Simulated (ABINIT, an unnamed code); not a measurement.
# TaC (Fm-3m): phonons and their coupling to the electrons, part 2 of 6

Wanted: the coupling constant λ of TaC (Fm-3m) at ambient pressure.

ABINIT 10.8.3; DFT PBE, scalar-relativistic, plane waves, PseudoDojo norm-conserving pseudopotentials.

So far. Step 3 (Relaxing the cell and atoms): The volume changes by +2.0 % in this run and stands +2.0 % from the first cell. The relaxed cell has a = 4.475 Å (conventional setting).

The database entry behind the starting cell differs from later determinations by our own check (0.1 to 0.3 % short, probably kX units), so it need not match the best structure at ambient conditions.

## (5) Linear response at Γ

At q = 0 one unit cell holds all displacements. The response is solved for single atoms along the cell's directions, and symmetry skips those that follow from others. The crystal is treated as a metal, which screens a static field, so no field response is asked.

File dfpt_gamma.abi:

```

# common to the responses
getwfk_filepath "gso_WFK"
kptopt 2
nqpt 1
qpt 0.0 0.0 0.0
asr 0
chneut 0

# displacements
rfphon 1
rfatpol 1 2
rfdir 1 1 1
tolvrs 1.0d-10
prtwf 0
prtpot 1

# basis, mesh and filling
ecut 37.0
ngkpt 12 12 12
nshiftk 1
shiftk 0.0 0.0 0.0
istwfk *1
occopt 7
tsmear 0.01
nband 15
nstep 100
diemac 1000000.0
prtebands 0
prtgsr 0

# cell and atoms
acell 3*1.0 Angstrom
rprim 
    0.0 2.237488551 2.237488551
    2.237488551 0.0 2.237488551
    2.237488551 2.237488551 0.0
ntypat 2
znucl 73 6
natom 2
typat 1 2
xred 
    0.0 0.0 0.0
    0.5 0.5 0.5
pp_dirpath "./pseudo"
pseudos "Ta.upf, C.upf"
```

Launch:

```sh
$ OMP_NUM_THREADS=1 mpirun -n 16 abinit dfpt_gamma.abi > dfpt_gamma.log
```

Numbers of over 12 decimals in the logs are rounded to 6 here.

dfpt_gamma.abo, the main output file:

```text
[banners, grids, parts of the stress and lines that vanish by symmetry left out]
- input  file    -> dfpt_gamma.abi
- output file    -> dfpt_gamma.abo
- root for input  files -> dfpt_gammai
- root for output files -> dfpt_gammao

 Symmetries : space group Fm -3 m (#225); Bravais cF (face-center cubic)
================================================================================
 Values of the parameters that define the memory need of the present run (RF).
     intxc =       0      iscf =       7    lmnmax =       8     lnmax =       8
     mgfft =      36  mpssoang =       4    mqgrid =    3001     natom =       2
  nloc_mem =       1    nspden =       1   nspinor =       1    nsppol =       1
      nsym =      48    n1xccc =    2501    ntypat =       2    occopt =       7
   xclevel =       2
-    mband =          15        mffmem =           1         mkmem =          55
-   mkqmem =          55        mk1mem =          55           mpw =        1660
      nfft =       46656          nkpt =         868
- my_mband =          15
================================================================================
================================================================================

--------------------------------------------------------------------------------
------------- Echo of variables that govern the present computation ------------
--------------------------------------------------------------------------------
-
- outvars: echo of selected default values
-   iomode0 =  0 , fftalg0 =312 , wfoptalg0 =  0
-
- outvars: echo of global parameters not present in the input file
-  max_nthreads =    1
-
 -outvars: echo values of preprocessed input variables
 [... echo left out ...]
================================================================================

 chkinp: Checking input parameters for consistency.

[...]
== DATASET  1 ==================================================================
-   mpi_nproc: 16, omp_nthreads: 1 (-1 if OMP is not activated)

--- !DatasetInfo
iteration_state: {dtset: 1, }
dimensions: {natom: 2, nkpt: 868, mband: 15, nsppol: 1, nspinor: 1, nspden: 1, mpw: 1660, }
cutoff_energies: {ecut:  37.0, pawecutdg:  -1.0, }
electrons: {nelect:   1.70000000E+01, charge:   0.00000000E+00, occopt:   7.00000000E+00, tsmear:   1.00000000E-02, }
meta: {optdriver: 1, rfphon: 1, }
...

 mkfilename: getwfk from: gso_WFK

 Real(R)+Recip(G) space primitive vectors, cartesian coordinates (Bohr,Bohr^-1):
 R(1)=  0.0000000  4.2282406  4.2282406  G(1)= -0.1182525  0.1182525  0.1182525
 R(2)=  4.2282406  0.0000000  4.2282406  G(2)=  0.1182525 -0.1182525  0.1182525
 R(3)=  4.2282406  4.2282406  0.0000000  G(3)=  0.1182525  0.1182525 -0.1182525
 Unit cell volume ucvol=  1.5118512E+02 bohr^3
 Angles (23,13,12)=  6.00000000E+01  6.00000000E+01  6.00000000E+01 degrees
 setup1 : take into account q-point for computing boxcut.

 getcut: wavevector=  0.0000  0.0000  0.0000  ngfft=  36  36  36
         ecut(hartree)=     37.000   => boxcut(ratio)=   2.19868

--- Pseudopotential description ------------------------------------------------
- pspini: atom type   1  psp file is ./pseudo/Ta.upf

- pspini: atom type   2  psp file is ./pseudo/C.upf

   4.41993434E+02                                ecore*ucvol(ha*bohr**3)
--------------------------------------------------------------------------------

 ==>  initialize data related to q vector <==

 The list of irreducible perturbations for this q vector is:
    1)    idir= 1    ipert=   1
    2)    idir= 1    ipert=   2

[...]
The perturbation idir=   2  ipert=   1 is
 symmetric of a previously calculated perturbation.
 So, its SCF calculation is not needed.

 The perturbation idir=   3  ipert=   1 is
 symmetric of a previously calculated perturbation.
 So, its SCF calculation is not needed.

 The perturbation idir=   2  ipert=   2 is
 symmetric of a previously calculated perturbation.
 So, its SCF calculation is not needed.

 The perturbation idir=   3  ipert=   2 is
 symmetric of a previously calculated perturbation.
 So, its SCF calculation is not needed.

--------------------------------------------------------------------------------
 Perturbation wavevector (in red.coord.)   0.000000  0.000000  0.000000
 Perturbation : displacement of atom   1   along direction   1
 Found     4 symmetries that leave the perturbation invariant.

[...]
dfpt_looppert : total number of electrons, from k and k+q
  fully or partially occupied states are    1.700000E+01 and    1.700000E+01.
 Initialisation of the first-order wave-functions :
  ireadwf=   0

--- !BeginCycle
iteration_state: {dtset: 1, }
solver: {iscf: 7, nstep: 100, nline: 4, wfoptalg: 0, }
tolerances: {tolvrs: 1.00E-10, }
...

     iter   2DEtotal(Ha)        deltaE(Ha) residm    vres2
-ETOT  1   4.779997     -1.508E+03 3.989E+00 4.286E+02
 ETOT  2   4.462783     -3.172E-01 8.411E-01 8.978E+00
 ETOT  3   4.459540     -3.243E-03 5.198E-02 9.132E-02
 ETOT  4   4.459520     -1.969E-05 1.064E-02 1.456E-03
 ETOT  5   4.459520     -3.323E-07 9.882E-04 6.870E-05
[...]
At SCF step    9       vres2   =  3.94E-12 < tolvrs=  1.00E-10 =>converged.
[...]
Mean square residual over all n,k,spin=   44.222E-11; max=  80.492E-08

 Thirteen components of 2nd-order total energy (hartree) are
 1,2,3: 0th-order hamiltonian combined with 1st-order wavefunctions
     kin0=   8.30875236E+02 eigvalue=   8.12757426E+01  local=  -5.34442343E+02
 4,5,6: 1st-order hamiltonian combined with 1st and 0th-order wfs
 loc psp =  -2.08073169E+03  Hartree=   4.63994872E+02     xc=  -9.93656323E+01
 note that "loc psp" includes a xc core correction that could be resolved
 7,8,9: eventually, occupation + non-local contributions
    edocc=   3.22336055E+02     enl0=   4.43537267E+02   enl1=  -9.35690707E+02
 1-9 gives the relaxation energy (to be shifted if some occ is /=2.0)
   erelax=  -1.50821120E+03
 10,11,12 Non-relaxation  contributions : frozen-wavefunctions and Ewald
 fr.local=   9.51583064E+02 fr.nonlo=   4.69328204E+02  Ewald=   5.15148292E+01
 13,14 Frozen wf xc core corrections (1) and (2)
 frxc 1  =  -1.58845275E+02  frxc 2 =   1.99089896E+02
 Resulting in :
 2DEtotal=    0.4459520115E+01 Ha. Also 2DEtotal=    0.121349724331E+03 eV
    (2DErelax=   -1.5082111981E+03 Ha. 2DEnonrelax=    1.5126707182E+03 Ha)
    (  non-var. 2DEtotal :    4.4595204998E+00 Ha)

[...]
Perturbation wavevector (in red.coord.)   0.000000  0.000000  0.000000
 Perturbation : displacement of atom   2   along direction   1
 Found     4 symmetries that leave the perturbation invariant.

--------------------------------------------------------------------------------

--------------------------------------------------------------------------------

 dfpt_looppert : total number of electrons, from k and k+q
  fully or partially occupied states are    1.700000E+01 and    1.700000E+01.
 Initialisation of the first-order wave-functions :
  ireadwf=   0

--- !BeginCycle
iteration_state: {dtset: 1, }
solver: {iscf: 7, nstep: 100, nline: 4, wfoptalg: 0, }
tolerances: {tolvrs: 1.00E-10, }
...

     iter   2DEtotal(Ha)        deltaE(Ha) residm    vres2
-ETOT  1   5.726941     -5.642E+02 3.608E+00 4.989E+03
[...]
ETOT  8   4.462730     -1.618E-09 5.705E-06 3.692E-09
 ETOT  9   4.462730     -2.501E-12 8.888E-07 6.179E-12

 At SCF step    9       vres2   =  6.18E-12 < tolvrs=  1.00E-10 =>converged.
[...]
Mean square residual over all n,k,spin=   25.312E-11; max=  88.877E-08

 Thirteen components of 2nd-order total energy (hartree) are
 1,2,3: 0th-order hamiltonian combined with 1st-order wavefunctions
     kin0=   5.80241886E+02 eigvalue=  -4.15421451E+01  local=  -1.93277993E+02
 4,5,6: 1st-order hamiltonian combined with 1st and 0th-order wfs
 loc psp =  -2.38774744E+02  Hartree=   5.75850149E+01     xc=  -1.88177172E+01
 note that "loc psp" includes a xc core correction that could be resolved
 7,8,9: eventually, occupation + non-local contributions
    edocc=   1.80734445E+01     enl0=   1.63246006E+02   enl1=  -8.92242249E+02
 1-9 gives the relaxation energy (to be shifted if some occ is /=2.0)
   erelax=  -5.65508496E+02
 10,11,12 Non-relaxation  contributions : frozen-wavefunctions and Ewald
 fr.local=   6.94624052E+01 fr.nonlo=   4.51811651E+02  Ewald=   5.15148292E+01
 13,14 Frozen wf xc core corrections (1) and (2)
 frxc 1  =  -1.78966143E+01  frxc 2 =   1.50789557E+01
 Resulting in :
 2DEtotal=    0.4462730140E+01 Ha. Also 2DEtotal=    0.121437073547E+03 eV
    (2DErelax=   -5.6550849642E+02 Ha. 2DEnonrelax=    5.6997122656E+02 Ha)
    (  non-var. 2DEtotal :    4.4627299872E+00 Ha)

[...]
---- first-order wavefunction calculations are completed ----

 ==> Compute Derivative Database <==

 [... matrices left out ...]
  Phonon wavevector (reduced coordinates) :  0.00000  0.00000  0.00000
 Phonon energies in Hartree :
   1.071548E-05  1.071548E-05  1.071548E-05  2.465459E-03  2.465459E-03
   2.465459E-03
 Phonon frequencies in cm-1    :
-  2.351776E+00  2.351776E+00  2.351776E+00  5.411057E+02  5.411057E+02
-  5.411057E+02

== END DATASET(S) ==============================================================
================================================================================

 -outvars: echo values of variables after computation
            acell      1.8897261259E+00  1.8897261259E+00  1.8897261259E+00 Bohr
           etotal      4.4627301398E+00
            fcart      0.0000000000E+00  0.0000000000E+00  0.0000000000E+00
           strten      0.0000000000E+00  0.0000000000E+00  0.0000000000E+00
================================================================================
```

Read from the output:

```yaml
largest_acoustic_frequency_at_the_zone_centre_before_the_sum_rule: 2.35 cm⁻¹
highest_optical_zone_centre_mode_no_lo_to_term: 541.1 cm⁻¹
lowest_optical_zone_centre_mode: 541.1 cm⁻¹
```

The acoustic modes at Γ come out as far as 2.4 cm⁻¹ from zero, where they should vanish, a small numerical error.

## (6) Phonons on a q mesh

Linear response treats each wavevector of the 4×4×4 mesh in the unit cell; the first-order potentials are kept for the electron-phonon matrix elements.

File dfpt_q.abi:

```
ndtset 7

# wavevectors
qpt1 0.25 0.0 0.0
qpt2 0.5 0.0 0.0
qpt3 0.25 0.25 0.0
qpt4 0.5 0.25 0.0
qpt5 -0.25 0.25 0.0
qpt6 0.5 0.5 0.0
qpt7 -0.25 0.5 0.25

# displacements
getwfk_filepath "gso_WFK"
getwfq_filepath "gso_WFK"
kptopt 3
nqpt 1
rfphon 1
rfatpol 1 2
rfdir 1 1 1
tolvrs 1.0d-10
prtwf 0
prtpot 1

# basis, mesh and filling
ecut 37.0
ngkpt 12 12 12
nshiftk 1
shiftk 0.0 0.0 0.0
istwfk *1
occopt 7
tsmear 0.01
nband 15
nstep 100
diemac 1000000.0
prtebands 0
prtgsr 0

# cell and atoms
acell 3*1.0 Angstrom
rprim 
    0.0 2.237488551 2.237488551
    2.237488551 0.0 2.237488551
    2.237488551 2.237488551 0.0
ntypat 2
znucl 73 6
natom 2
typat 1 2
xred 
    0.0 0.0 0.0
    0.5 0.5 0.5
pp_dirpath "./pseudo"
pseudos "Ta.upf, C.upf"
```

Launch:

```sh
$ OMP_NUM_THREADS=1 mpirun -n 16 abinit dfpt_q.abi > dfpt_q.log
```

dfpt_q.abo, the main output file:

```text
[banners, grids, parts of the stress and lines that vanish by symmetry left out]
- input  file    -> dfpt_q.abi
- output file    -> dfpt_q.abo
- root for input  files -> dfpt_qi
[...]
DATASET    1 : space group Fm -3 m (#225); Bravais cF (face-center cubic)
[...]
nfft =       46656          nkpt =        1728
[...]
DATASET    2 : space group Fm -3 m (#225); Bravais cF (face-center cubic)
[...]
nfft =       46656          nkpt =        1728
[...]
DATASET    3 : space group Fm -3 m (#225); Bravais cF (face-center cubic)
[...]
nfft =       46656          nkpt =        1728
[...]
DATASET    4 : space group Fm -3 m (#225); Bravais cF (face-center cubic)
[...]
nfft =       46656          nkpt =        1728
[...]
DATASET    5 : space group Fm -3 m (#225); Bravais cF (face-center cubic)
[...]
nfft =       46656          nkpt =        1728
[...]
DATASET    6 : space group Fm -3 m (#225); Bravais cF (face-center cubic)
[...]
nfft =       46656          nkpt =        1728
[...]
DATASET    7 : space group Fm -3 m (#225); Bravais cF (face-center cubic)
[...]
nfft =       46656          nkpt =        1728
[...]
== DATASET  1 ==================================================================
[...]
cutoff_energies: {ecut:  37.0, pawecutdg:  -1.0, }
[...]
Perturbation : displacement of atom   1   along direction   1
[...]
-ETOT  1   15.869852055655     -1.820E+03 3.956E+00 3.484E+05
 ETOT  2   14.262798396673     -1.607E+00 4.552E-01 2.888E+05
 ETOT  3   6.253502     -8.009E+00 2.929E-02 1.259E+03
 ETOT  4   6.220187     -3.332E-02 8.378E-04 1.418E+01
 ETOT  5   6.219820     -3.671E-04 5.230E-05 7.011E-02
[...]
At SCF step   12       vres2   =  3.83E-12 < tolvrs=  1.00E-10 =>converged.
[...]
Perturbation : displacement of atom   1   along direction   2
[...]
-ETOT  1   4.355431     -1.520E+03 4.300E+00 3.873E+02
[...]
At SCF step   10       vres2   =  8.40E-11 < tolvrs=  1.00E-10 =>converged.
[...]
Perturbation : displacement of atom   2   along direction   1
[...]
-ETOT  1   12.541080236296     -5.880E+02 2.137E+00 1.918E+05
[...]
At SCF step   12       vres2   =  8.98E-11 < tolvrs=  1.00E-10 =>converged.
[...]
Perturbation : displacement of atom   2   along direction   2
[...]
-ETOT  1   6.735963     -5.643E+02 2.316E+00 5.605E+03
[...]
At SCF step   10       vres2   =  1.69E-11 < tolvrs=  1.00E-10 =>converged.
[...]
Phonon wavevector (reduced coordinates) :  0.25000  0.00000  0.00000
 Phonon energies in Hartree :
[...]
Phonon frequencies in cm-1    :
-  1.022368E+02  1.022368E+02  1.598000E+02  5.794198E+02  5.794198E+02
-  6.214478E+02
[...]
== DATASET  2 ==================================================================
[...]
cutoff_energies: {ecut:  37.0, pawecutdg:  -1.0, }
[...]
Perturbation : displacement of atom   1   along direction   1
[...]
-ETOT  1   6.761637     -1.818E+03 4.117E+00 3.519E+04
[...]
Perturbation : displacement of atom   1   along direction   2
[...]
-ETOT  1   2.004720     -1.534E+03 3.882E+00 5.362E+02
[...]
Perturbation : displacement of atom   2   along direction   1
[...]
-ETOT  1   12.583852546957     -5.869E+02 3.313E+00 5.749E+04
[...]
Perturbation : displacement of atom   2   along direction   2
[...]
-ETOT  1   7.626237     -5.645E+02 4.173E+00 6.374E+03
[...]
Phonon wavevector (reduced coordinates) :  0.50000  0.00000  0.00000
 Phonon energies in Hartree :
[...]
Phonon frequencies in cm-1    :
-  8.310835E+01  8.310835E+01  1.239836E+02  6.119600E+02  6.119600E+02
-  6.639780E+02
[...]
== DATASET  3 ==================================================================
[...]
cutoff_energies: {ecut:  37.0, pawecutdg:  -1.0, }
[...]
Perturbation : displacement of atom   1   along direction   1
[...]
-ETOT  1   12.333339482498     -1.732E+03 4.135E+00 1.880E+05
[...]
Perturbation : displacement of atom   2   along direction   1
[...]
-ETOT  1   9.129957     -5.828E+02 2.921E+00 6.495E+04
[...]
Phonon wavevector (reduced coordinates) :  0.25000  0.25000  0.00000
 Phonon energies in Hartree :
[...]
Phonon frequencies in cm-1    :
-  1.142116E+02  1.142116E+02  1.421249E+02  5.489230E+02  5.489230E+02
-  6.383448E+02
[...]
== DATASET  4 ==================================================================
[...]
cutoff_energies: {ecut:  37.0, pawecutdg:  -1.0, }
[...]
Perturbation : displacement of atom   1   along direction   1
[...]
-ETOT  1   9.314524     -1.771E+03 4.050E+00 2.968E+04
[...]
Perturbation : displacement of atom   1   along direction   2
[...]
-ETOT  1   6.205949     -1.625E+03 3.968E+00 1.178E+04
[...]
Perturbation : displacement of atom   1   along direction   3
[...]
-ETOT  1   5.061044     -1.559E+03 4.628E+00 1.349E+03
[...]
Perturbation : displacement of atom   2   along direction   1
[...]
-ETOT  1   10.424370919572     -5.848E+02 2.236E+00 4.100E+04
[...]
Phonon wavevector (reduced coordinates) :  0.50000  0.25000  0.00000
 Phonon energies in Hartree :
[...]
Phonon frequencies in cm-1    :
-  1.292260E+02  1.348027E+02  1.620716E+02  5.957965E+02  5.997288E+02
-  6.194936E+02
[...]
== DATASET  5 ==================================================================
[...]
cutoff_energies: {ecut:  37.0, pawecutdg:  -1.0, }
[...]
Perturbation : displacement of atom   2   along direction   1
[...]
-ETOT  1   8.395540     -5.762E+02 2.385E+00 2.387E+04
[...]
Perturbation : displacement of atom   2   along direction   3
[...]
-ETOT  1   7.475930     -5.647E+02 3.906E+00 6.087E+03
[...]
Phonon wavevector (reduced coordinates) : -0.25000  0.25000  0.00000
 Phonon energies in Hartree :
[...]
Phonon frequencies in cm-1    :
-  9.493081E+01  1.356832E+02  1.432882E+02  5.548403E+02  6.082996E+02
-  6.443083E+02
[...]
== DATASET  6 ==================================================================
[...]
cutoff_energies: {ecut:  37.0, pawecutdg:  -1.0, }
[...]
Perturbation : displacement of atom   1   along direction   1
[...]
-ETOT  1   8.758411     -1.715E+03 3.959E+00 1.320E+04
[...]
Perturbation : displacement of atom   2   along direction   1
[...]
-ETOT  1   8.328670     -5.816E+02 3.563E+00 2.043E+04
[...]
Phonon wavevector (reduced coordinates) :  0.50000  0.50000  0.00000
 Phonon energies in Hartree :
[...]
Phonon frequencies in cm-1    :
-  1.469755E+02  1.469755E+02  1.697718E+02  5.734828E+02  5.734828E+02
-  6.090116E+02
[...]
== DATASET  7 ==================================================================
[...]
cutoff_energies: {ecut:  37.0, pawecutdg:  -1.0, }
[...]
Perturbation : displacement of atom   1   along direction   1
[...]
-ETOT  1   6.702330     -1.658E+03 4.215E+00 8.025E+03
[...]
Perturbation : displacement of atom   1   along direction   2
[...]
-ETOT  1   8.446784     -1.703E+03 3.865E+00 8.987E+03
[...]
Perturbation : displacement of atom   2   along direction   1
[...]
-ETOT  1   8.112832     -5.762E+02 2.180E+00 1.579E+04
[...]
At SCF step   11       vres2   =  1.22E-12 < tolvrs=  1.00E-10 =>converged.
[...]
Perturbation : displacement of atom   2   along direction   2
[...]
-ETOT  1   8.131186     -5.807E+02 4.002E+00 1.943E+04
[...]
ETOT 10   5.415367     -9.095E-13 3.009E-10 6.086E-10
 ETOT 11   5.415367     -4.093E-12 4.417E-11 7.392E-13
 At SCF step   11       vres2   =  7.39E-13 < tolvrs=  1.00E-10 =>converged.
[...]
Phonon wavevector (reduced coordinates) : -0.25000  0.50000  0.25000
 Phonon energies in Hartree :
[...]
Phonon frequencies in cm-1    :
-  1.228495E+02  1.600209E+02  1.600209E+02  5.798635E+02  5.798635E+02
-  6.087943E+02
[...]
fcart7     0.0000000000E+00  0.0000000000E+00  0.0000000000E+00
       
================================================================================
```

This step gave:

| Property | Result |
| --- | --- |
| lowest mode on the q mesh (acoustic ones at the zone centre apart) | 83.11 cm⁻¹ |

Frequencies (cm⁻¹) before the sum rule at the irreducible wavevectors but Γ, which is solved apart; negative means imaginary. Frequencies by wavevector:

```csv
q (fractions),star,mode 1,mode 2,mode 3,mode 4,mode 5,mode 6
0.25 0 0,8,102.2,102.2,159.8,579.4,579.4,621.5
0.5 0 0,4,83.11,83.11,124,612,612,664
0.25 0.25 0,6,114.2,114.2,142.1,548.9,548.9,638.3
0.5 0.25 0,24,129.2,134.8,162.1,595.8,599.7,619.5
-0.25 0.25 0,12,94.93,135.7,143.3,554.8,608.3,644.3
0.5 0.5 0,3,147,147,169.8,573.5,573.5,609
-0.25 0.5 0.25,6,122.8,160,160,579.9,579.9,608.8
```

[end of part 2 of 6]

[Host names and launcher messages were left out of these logs when they were recorded.]

[Logs are printed without paths, hosts, clocks, repeated set-up lines and the standing remarks that a program may print on its own settings, such as how far it seeks lower states.]

[Hosts, paths, dates, database ids (printed as entryN), source tags and the programs' standing remarks are cut or masked in the printed files.]
